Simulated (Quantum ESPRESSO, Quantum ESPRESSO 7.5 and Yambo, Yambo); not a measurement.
## Excitons of RbCl (Fm-3m): kernels and approximations

Wanted: excitons and ε₂ of RbCl (Fm-3m), with cost.

Program: Quantum ESPRESSO 7.5 and Yambo 5.3.0. Level of theory: PBE and many-body steps on it, plane waves. Results are calculated unless marked as measured.

## (1) The starting structure

It takes space group Fm-3m (No. 225, cubic). The conventional cell has a = 6.579 Å, b = 6.579 Å, c = 6.579 Å, α = 90.00°, β = 90.00°, γ = 90.00°. Rb has 6 Cl at 3.29 Å nearest. Cl has 6 Rb at 3.29 Å nearest. Farther neighbours and most contacts between anions are not listed.

Coordinates:

```cif
data_structure
_symmetry_space_group_name_H-M 'Fm-3m'
_symmetry_Int_Tables_number 225
_cell_length_a 6.5790
_cell_length_b 6.5790
_cell_length_c 6.5790
_cell_angle_alpha 90.000
_cell_angle_beta 90.000
_cell_angle_gamma 90.000
_cell_volume 284.76
loop_
_atom_site_label
_atom_site_type_symbol
_atom_site_symmetry_multiplicity
_atom_site_Wyckoff_symbol
_atom_site_fract_x
_atom_site_fract_y
_atom_site_fract_z
_atom_site_occupancy
Rb1 Rb 4 a 0.00000 0.00000 0.00000 1
Cl1 Cl 4 b 0.50000 0.00000 0.00000 1
```

The cell and positions come from the Crystallography Open Database and are kept as given unless a step says otherwise.

## (2) Empty states on the mesh, 4×4×4 mesh, 304 bands

This step: Quantum ESPRESSO 7.5; DFT, PBE, plane waves, norm-conserving pseudopotentials.

The sums over transitions need many empty states on a uniform mesh; this step solves for them.

Input file pw.in:

```
&control
  calculation = 'nscf'
  prefix = 'x'
  outdir = 'o'
  pseudo_dir = 'pseudo'
/
&system
  ibrav = 0
  nat = 2
  ntyp = 2
  ecutwfc = 50.0
  nbnd = 304
  force_symmorphic = .true.
/
&electrons
  conv_thr = 1e-9
  electron_maxstep = 80
  diago_full_acc = .true.
  diago_thr_init = 5e-6
/
ATOMIC_SPECIES
  Rb 85.468 Rb.upf
  Cl 35.45 Cl.upf
CELL_PARAMETERS angstrom
  0.0000000000 3.2895000000 3.2895000000
  3.2895000000 0.0000000000 3.2895000000
  3.2895000000 3.2895000000 -0.0000000000
ATOMIC_POSITIONS crystal
  Rb 0.0000000000 0.0000000000 0.0000000000
  Cl 0.5000000000 0.5000000000 0.5000000000
K_POINTS automatic
  4 4 4 0 0 0
```

Launch:

```bash
> OMP_NUM_THREADS=1 mpirun -n 4 pw.x -nk 4 -in pw.in > pw.out
```

Log:

```text
Program PWSCF v.7.5 starts

     This program is part of the open-source Quantum ESPRESSO suite
     for quantum simulation of materials; please cite
         "P. Giannozzi et al., J. Phys.:Condens. Matter 21 395502 (2009);
         "P. Giannozzi et al., J. Phys.:Condens. Matter 29 465901 (2017);
         "P. Giannozzi et al., J. Chem. Phys. 152 154105 (2020);
     in publications or presentations arising from this work. More details at

     Atomic positions and unit cell read from directory:
     o/x.save/

     Message from routine setup:
[...]
k =-0.3536-0.3536 0.3536 (  2884 PWs)   bands (ev):

[...]
[... 26 further rows ...]
   144.6200 144.6200 144.7594 144.7594 145.0879 145.0879 145.1499 145.1803
   145.1944 145.3337 145.4956 145.4956 146.0852 146.8470 147.7565 147.7565

          k = 0.3536 0.0000 0.0000 (  2858 PWs)   bands (ev):

     [... further k-points ...]

     highest occupied, lowest unoccupied level (ev):     1.0594    6.0622

     XML data file, pseudopotentials, collected wavefunctions

=------------------------------------------------------------------------------=
   JOB DONE.
=------------------------------------------------------------------------------=
```

Wall time 16 s (4 MPI ranks of Intel Xeon 6975P-C (Granite Rapids), shared host); peak memory 0.56 GiB.

Numbers from this step:

| Property | Result |
| --- | --- |
| gap | 5.003 eV |
| k of the valence top | 0, 0, 0 |
| k of the conduction bottom | 0, 0, 0 |
| least direct gap | 5.003 eV |
| k points computed | 8 |
| lowest point of the top converged band, above the valence top | 144.4895 eV |

On this mesh the gap is 5.003 eV.

The density comes from a self-consistent run that is not shown.

## (3) Conversion and set-up

This step: Yambo 5.3.0; conversion and set-up on PBE, plane waves, norm-conserving pseudopotentials.

The states are converted to the many-body program's format and the q mesh is built.

Launch:

```bash
> (cd o/x.save; p2y > p2y.log; mv SAVE ../..); yambo > setup.log
```

Log:

```text
 Yambo, version 5.3.0

 [02] CORE Variables Setup
 =========================

  [02.01] Unit cells
  ==================

  Cell kind             :  FCC
  Atoms in the cell     :  Rb  Cl
  number of Rb atoms    :  1
  number of Cl atoms    :  1

  List of atomic masses
  Mass of Rb    :  85.46800
  Mass of Cl    :  35.45000

  List of atomic coordinates    : [cc]
  Rb1       :  0.000000  0.000000  0.000000  order 1
  Cl1       :  6.216254  6.216254  6.216254  order 2

  Alat factors          :  6.216254  6.216254  6.216254 [a.u.]
  Direct lattice volume :  480.4147 [a.u.]
[...]
==========================================

 IBZ Q-points                                      :   8
 BZ  Q-points                                      :   64

 K/Q-points units:
 rlu = crystal or reduced units; cc = cartesian coordinates; iku = interal k-units

 Q [1]          [rlu]:  0.000000  0.000000  0.000000
 Q [2]          [rlu]: -0.83742E-17 -0.83742E-17  0.25000
 Q [3]          [rlu]:  0.16748E-16  0.16748E-16 -0.50000
[...]
Q [7]          [rlu]: -0.19834E-16 -0.50000     -0.50000
 Q [8]          [rlu]:  0.250000 -0.500000 -0.250000

  [03.01] X indexes
  =================

   [03.01.01] Sigma indexes
   ========================

 [06] Game Over & Game summary
```

## (4) Screening and self-energy, 4×4×4 mesh, 304 bands, screening to 210.9 eV

Now the one-shot GW correction: screening in the RPA, then the self-energy of the levels asked for.

This step: G0W0 on PBE, plane waves, norm-conserving pseudopotentials.

Input file gw1.in:

```
HF_and_locXC
gw0
dyson
ppa
em1d
rim_cut
RandQpts= 1000000
RandGvec= 1 RL
EXXRLvcs= 50 Ry
VXCRLvcs= 200 Ry
Chimod= "HARTREE"
% BndsRnXp
 1 | 304 |
%
NGsBlkXp= 15.5 Ry
% LongDrXp
 1 | 1 | 1 |
%
% GbndRnge
 1 | 304 |
%
DysSolver= "n"
ExtendOut
PPAPntXp= 27.21138 eV
% QPkrange
 1 | 1 | 7 | 10 |
%
```

Launch:

```bash
> OMP_NUM_THREADS=1 mpirun -n 4 yambo -F gw1.in -J gw1 -C gw1 > gw1.log
```

Log:

```text
 Yambo, version 5.3.0

 [02] CORE Variables Setup
 =========================

  [... cell, symmetries and grids as in the set-up ...]

  [02.05] Energies & Occupations
  ==============================

  [X] === General ===
  [X] Electronic Temperature                        :  0.000000  0.000000 [eV K]
  [X] Bosonic    Temperature                        :  0.000000  0.000000 [eV K]
  [X] Finite Temperature mode                       : no
  [X] El. density                                   :  0.22475E+24 [cm-3]
[...]
Sx RL components                                 :  2891

   QP @ state[ 1 ] K range                          :  1  1
   QP @ state[ 1 ] b range                          :   7  10
   GF energies kind                                 : Perdew, Burke & Ernzerhof(X)+Perdew, Burke & Ernzerhof(C)
   GF WF`s kind                                     : Perdew, Burke & Ernzerhof(X)+Perdew, Burke & Ernzerhof(C)
   Xs energies kind                                 : Perdew, Burke & Ernzerhof(X)+Perdew, Burke & Ernzerhof(C)
   Xs WF`s kind                                     : Perdew, Burke & Ernzerhof(X)+Perdew, Burke & Ernzerhof(C)

 [11] Game Over & Game summary
```

This step gave:

| Item | Value |
| --- | --- |
| G0W0 gap on the points computed | 7.898 eV |
| starting gap on the mesh | 5.003 eV |
| k of the valence top | 0, 0, 0 |
| k of the conduction bottom | 0, 0, 0 |
| least direct G0W0 gap on the computed points | 7.898 eV |

The gap on the mesh goes from 5.00 eV to 7.90 eV, a correction of +2.89 eV.

The gap opens by 2.895 eV; the next steps shift the empty bands rigidly by 2.895 eV.

## (5) Excitons

Optical absorption needs the electron-hole interaction, solved here in a basis of vertical transitions on the mesh.

This step: Bethe-Salpeter equation on PBE with a scissors shift, plane waves, norm-conserving pseudopotentials.

Input file bse3.in:

```
optics
bss
bse
em1s
dipoles
rim_cut
RandQpts= 1000000
RandGvec= 1 RL
Chimod= "HARTREE"
BSKmod= "SEX"
BSEmod= "resonant"
BSSmod= "d"
BSENGexx= 30 Ry
BSENGBlk= 6 Ry
% BSEQptR
 1 | 1 |
%
% BSEBands
 6 | 15 |
%
% BEnRange
 0 | 13 | eV
%
% BDmRange
 0.1 | 0.1 | eV
%
BEnSteps= 131
% BLongDir
 1 | 0 | 0 |
%
% BndsRnXs
 1 | 146 |
%
NGsBlkXs= 6 Ry
% LongDrXs
 1 | 1 | 1 |
%
% KfnQP_E
 2.895 | 1.0 | 1.0 |
%
WRbsWF
```

Launch:

```bash
> OMP_NUM_THREADS=1 mpirun -n 4 yambo -F bse3.in -J bse3 -C bse3 > bse3.log
```

Log:

```text
 Yambo, version 5.3.0

 [02] CORE Variables Setup
 =========================

  [... cell, symmetries and grids as in the set-up ...]

  [02.05] Energies & Occupations
  ==============================

  [X] === General ===
  [X] Electronic Temperature                        :  0.000000  0.000000 [eV K]
  [X] Bosonic    Temperature                        :  0.000000  0.000000 [eV K]
  [X] Finite Temperature mode                       : no
  [X] El. density                                   :  0.22475E+24 [cm-3]
  [X] Fermi Level                                   :  1.059426 [eV]

  [X] === Gaps and Widths ===
  [X] Conduction Band Min                           :  5.002746 [eV]
  [X] Valence Band Max                              :  0.000000 [eV]
  [X] Filled Bands                                  :   8
  [X] Empty Bands                                   :    9  304
  [X] Direct Gap                                    :  5.002746 [eV]
  [X] Direct Gap localized at k                     :  1
  [X] Indirect Gap                                  :  5.002746 [eV]
  [X] Indirect Gap between kpts                     :  1  1
  [X] Last valence band width                       :  0.337909 [eV]
  [X] 1st conduction band width                     :  2.744411 [eV]

 [03] Transferred momenta grid and indexing
 ==========================================

 [BZ sampling] Q-grid is User defined and/or read from the database

 IBZ Q-points                                      :   8
 BZ  Q-points                                      :   64

 K/Q-points units:
 rlu = crystal or reduced units; cc = cartesian coordinates; iku = interal k-units

 Q [1]          [rlu]:  0.000000  0.000000  0.000000
 Q [2]          [rlu]: -0.83742E-17 -0.83742E-17  0.25000
 Q [3]          [rlu]:  0.16748E-16  0.16748E-16 -0.50000
 Q [4]          [rlu]:  0.99171E-17  0.25000      0.25000
 Q [5]          [rlu]:  0.17312E-16  0.25000      0.50000
 Q [6]          [rlu]:  0.16748E-16  0.25000     -0.25000
 Q [7]          [rlu]: -0.19834E-16 -0.50000     -0.50000
 Q [8]          [rlu]:  0.250000 -0.500000 -0.250000

  [03.01] X + BSE indexes
  =======================

   [03.01.01] Sigma indexes
   ========================

 [04] Coloumb potential Random Integration (RIM)
 ===============================================

  [04.01] RIM initialization
  ==========================

  * Diagonal components only detected *

  8 x (sBL volume)        :  0.064541 [a.u.]
  sBZ random points       :  1000000
  Points outside the sBZ  :   7987327
  RL volume               :  0.516325 [a.u.]
  Integrated volume       :  0.517144 [a.u.]

  [04.02] RIM integrals
  =====================

  Gamma point sphere radius             :  0.072760 [a.u.]
  Points outside the sphere             :   799513
  [Int_sBZ(q=0) 1/q^2]*(Vol_sBZ)^(-1/3) =:  7.764325
                                 should be <:  7.795600

  Summary of Coulomb integrals for non-metallic bands |Q|[au] RIM/Bare

  Q [1] 0.100000E-4 0.995988 * Q [2] 0.218838 1.066317
  Q [4] 0.252692 1.064767 * Q [6] 0.357360 1.027506
  Q [5] 0.419042 1.020475 * Q [3] 0.437675 1.018268
  Q [7] 0.505384 1.014976 * Q [8] 0.565036 1.011850

 [05] External/Internal QP corrections
 =====================================

 [QP_apply] Action to be applied: USER defined scissor

  [05.01]  QP corrections report
  ==============================

  [K+QP] === General ===
  [K+QP] Electronic Temperature                     :  0.000000  0.000000 [eV K]
  [K+QP] Bosonic    Temperature                     :  0.000000  0.000000 [eV K]
  [K+QP] Finite Temperature mode                    : no
  [K+QP] El. density                                :  0.22475E+24 [cm-3]
  [K+QP] Fermi Level                                :  0.000000 [eV]

  [K+QP] === Gaps and Widths ===
  [K+QP] Conduction Band Min                        :  7.897746 [eV]
  [K+QP] Valence Band Max                           :  0.000000 [eV]
  [K+QP] Filled Bands                               :   8
  [K+QP] Empty Bands                                :    9  304
  [K+QP] Direct Gap                                 :  7.897746 [eV]
  [K+QP] Direct Gap localized at k                  :  1
  [K+QP] Indirect Gap                               :  7.897746 [eV]
  [K+QP] Indirect Gap between kpts                  :  1  1
  [K+QP] Last valence band width                    :  0.337909 [eV]
  [K+QP] 1st conduction band width                  :  2.744411 [eV]

  [coarse-grid] Minimum Bare Gap        [ev]:  5.002746
  [coarse-grid] Minimum Gap Correction  [ev]:  2.895000

  Eqp @ K [1]
   -23.928      -11.999      -7.9719      -7.9719      -7.9719     -0.63915E-12 -0.54776E-12   0.0000
    7.89775  10.88223  10.88223  10.88223  11.85393  11.85393  14.98673  19.65904
  Eqp @ K [2]
  -23.92027 -12.03092  -7.97804  -7.97804  -7.95840  -0.47872  -0.17515  -0.17515
    9.16042  10.66101  11.63933  11.63933  12.72249  12.72249  16.54662  17.38327
  Eqp @ K [3]
  -23.91227 -12.06221  -7.98406  -7.98406  -7.94545  -0.86098  -0.33791  -0.33791
   10.64216  10.87642  13.05487  13.05487  14.19460  14.19460  14.94162  15.00106
  Eqp @ K [4]
[...]
Eqp @ K [5]
[...]
9.98424  10.84261  12.72919  13.13335  13.35132  13.90874  14.59620  15.25884
  [... 2 further k-points ...]
  Eqp @ K [8]
  -23.90761 -11.98432  -8.15145  -8.15145  -7.95987  -0.44083  -0.23771  -0.23771
   10.56525  10.56525  12.23151  12.26243  14.42583  14.66741  15.12473  15.57885

 [06] Dipoles
 ============

  [06.01] Setup: observables and procedures
  =========================================

  [WARNING] [r,Vnl^pseudo] included in position and velocity dipoles.

  [WARNING] In case H contains other non local terms, these are neglected

 [07] Static Dielectric Matrix
 =============================

 [WR./bse3//ndb.em1s]------------------------------------------------------------
  Brillouin Zone Q/K grids (IBZ/BZ)                :    8   64    8   64
  RL vectors                                       :   3647 [WF]
  Coulomb cutoff potential                         : none
  Electronic Temperature                           :  0.000000 [K]
  Bosonic    Temperature                           :  0.000000 [K]
  Static diel. fun.  energies                      : Perdew, Burke & Ernzerhof(X)+Perdew, Burke & Ernzerhof(C)
  wavefunctions                                    : Perdew, Burke & Ernzerhof(X)+Perdew, Burke & Ernzerhof(C)
  Global Gauge                                     : length
  X matrix size                                    :  137
  X band range                                     :    1  146
  X e/h energy range                               : -1.000000 -1.000000 [eV]
  X Time ordering                                  : T
  X Hxc Kernel                                     : HARTREE
  X Drude frequency                                :  0.000000  0.000000
  X poles                                          :  100.0000 [o/o]
  RL vectors in the sum                            :   3647
  [r,Vnl] included                                 : yes
  Field direction                                  :  0.577350E-5  0.577350E-5  0.577350E-5
  BZ energy Double Grid                            : no
  BZ energy DbGd points                            : 0
  BZ Q point size factor                           : -1.000000
  X Optical Averaged directions                    : none

 [08] Bethe Salpeter Equation driver
 ===================================

  [08.01] Bethe Salpeter Equation @q1
  ===================================

   [08.01.01] Transition pre-analysis @q1
   ======================================

   [08.01.02] Transition Groups build-up @q1
   =========================================

   [BSK] Transition groups (total):  16
   [BSK] Size (resonant):  1344
   [BSK]         (total):  1344
   [BSK] N. of matrices :  1

   [08.01.03] Loading Dipoles @q1
   ==============================

   [08.01.04] Independent Particles properties @q1
   ===============================================

   ==========================================================

   [BSE] Exchange components :  1411
   [BSE] Correlation components :   137   459

    [08.01.05.01] Screened interaction header I/O
    =============================================

    [08.01.05.02] Main kernel loop
    ==============================

    [08.01.05.03] Wave-Function Phases
    ==================================

    [BSE] WF phases found       :  53.43750 [o/o]

   [08.01.06] BSE solver(s) @q1
   ============================

   [08.01.07] Diago Solver @q1
   ===========================

 [11] Game Over & Game summary
```

Numbers from this step:

* transitions in the window: 1344
* direct gap of the transition levels: 7.898 eV
* lowest state: 6.710 eV
* first strong exciton (over a fiftieth of the strongest listed): 6.710 eV
* binding of the lowest state below the direct gap: 1.188 eV
* Coulomb term of one mesh cell: 1.126 eV

The binding is 1.1 times the screened Coulomb term of one mesh cell (1.13 eV), so it is not shown settled.

The lowest state lies at 6.710 eV, 1.188 eV under the direct gap.

Lines within 3 meV are set at the lowest of them, and the highest group, which the list may cut short, is left out. Exciton lines, with heights relative to the strongest:

| position (eV) | lines merged | strength, relative |
| --- | --- | --- |
| 6.710 | 3 | 77 |
| 7.604 | 3 | 100 |
| 7.839 | 3 | 0.0 |
| 7.970 | 3 | 32 |
| 8.030 | 2 | 0.0 |
| 8.051 | 3 | 0.0 |
| 8.084 | 1 | 0.0 |
| 8.135 | 3 | 0.0 |
| 8.167 | 2 | 0.0 |

The ε₂ has structure finer than the step of the table below, so its rows give means over 0.25 eV, whole bins alone (the curve runs from 0 to 13 eV). Peaks (eV: height): BSE 6.700: 5.43, 7.600: 7.24, 8.600: 1.97, 9.900: 2.77, 10.600: 4.85, 11.100: 5.29, 12.300: 1.87; no electron-hole interaction 9.300: 3.89, 10.200: 2.92, 11.100: 4.79, 11.800: 1.90, 12.500: 4.35, 12.900: 3.76.

Field along x; broadening 0.1 eV; transition window only. Limits: finite bands, cutoff and mesh; no spin-orbit coupling; exciton not shown settled in the k mesh. Table of ε₂ by photon energy; means over each step:

| photon energy (eV) | BSE | no electron-hole interaction |
| --- | --- | --- |
| 0.25 | 0.00567 | 0.00342 |
| 0.50 | 0.00603 | 0.00358 |
| 0.75 | 0.00643 | 0.00375 |
| 1.00 | 0.00687 | 0.00394 |
| 1.25 | 0.00737 | 0.00414 |
| 1.50 | 0.00792 | 0.00436 |
| 1.75 | 0.00854 | 0.00460 |
| 2.00 | 0.00924 | 0.00486 |
| 2.25 | 0.0100 | 0.00514 |
| 2.50 | 0.0109 | 0.00545 |
| 2.75 | 0.0120 | 0.00579 |
| 3.00 | 0.0132 | 0.00616 |
| 3.25 | 0.0147 | 0.00657 |
| 3.50 | 0.0164 | 0.00702 |
| 3.75 | 0.0185 | 0.00753 |
| 4.00 | 0.0210 | 0.00810 |
| 4.25 | 0.0242 | 0.00874 |
| 4.50 | 0.0283 | 0.00947 |
| 4.75 | 0.0337 | 0.0103 |
| 5.00 | 0.0412 | 0.0113 |
| 5.25 | 0.0520 | 0.0124 |
| 5.50 | 0.0688 | 0.0137 |
| 5.75 | 0.0979 | 0.0153 |
| 6.00 | 0.159 | 0.0172 |
| 6.25 | 0.336 | 0.0196 |
| 6.50 | 1.50 | 0.0228 |
| 6.75 | 3.56 | 0.0271 |
| 7.00 | 1.01 | 0.0337 |
| 7.25 | 0.897 | 0.0459 |
| 7.50 | 3.89 | 0.0810 |
| 7.75 | 3.57 | 0.310 |
| 8.00 | 2.06 | 0.393 |
| 8.25 | 0.770 | 0.134 |
| 8.50 | 1.21 | 0.133 |
| 8.75 | 1.33 | 0.215 |
| 9.00 | 1.32 | 0.644 |
| 9.25 | 1.67 | 2.67 |
| 9.50 | 1.51 | 1.73 |
| 9.75 | 1.75 | 1.11 |
| 10.00 | 2.11 | 1.36 |
| 10.25 | 1.24 | 2.44 |
| 10.50 | 3.07 | 2.40 |
| 10.75 | 4.01 | 2.14 |
| 11.00 | 3.63 | 3.97 |
| 11.25 | 2.62 | 2.71 |
| 11.50 | 1.18 | 1.20 |
| 11.75 | 1.37 | 1.40 |
| 12.00 | 1.24 | 1.13 |
| 12.25 | 1.54 | 1.73 |
| 12.50 | 1.24 | 3.80 |
| 12.75 | 0.765 | 2.96 |

[end of part 1 of 3]

[Paths, hosts, dates, memory and timing lines, banners, echoed tables and standing remarks are left out of the program output.]

[Logs are printed without paths, hosts, clocks, repeated set-up lines and the standing remarks that a program may print on its own settings, such as how far it seeks lower states.]

[Runs of the session that timed out or met a known fault of the program may be left out.]

[Hosts, paths, dates, database ids (printed as entryN), source tags and the programs' standing remarks are cut or masked in the printed files.]
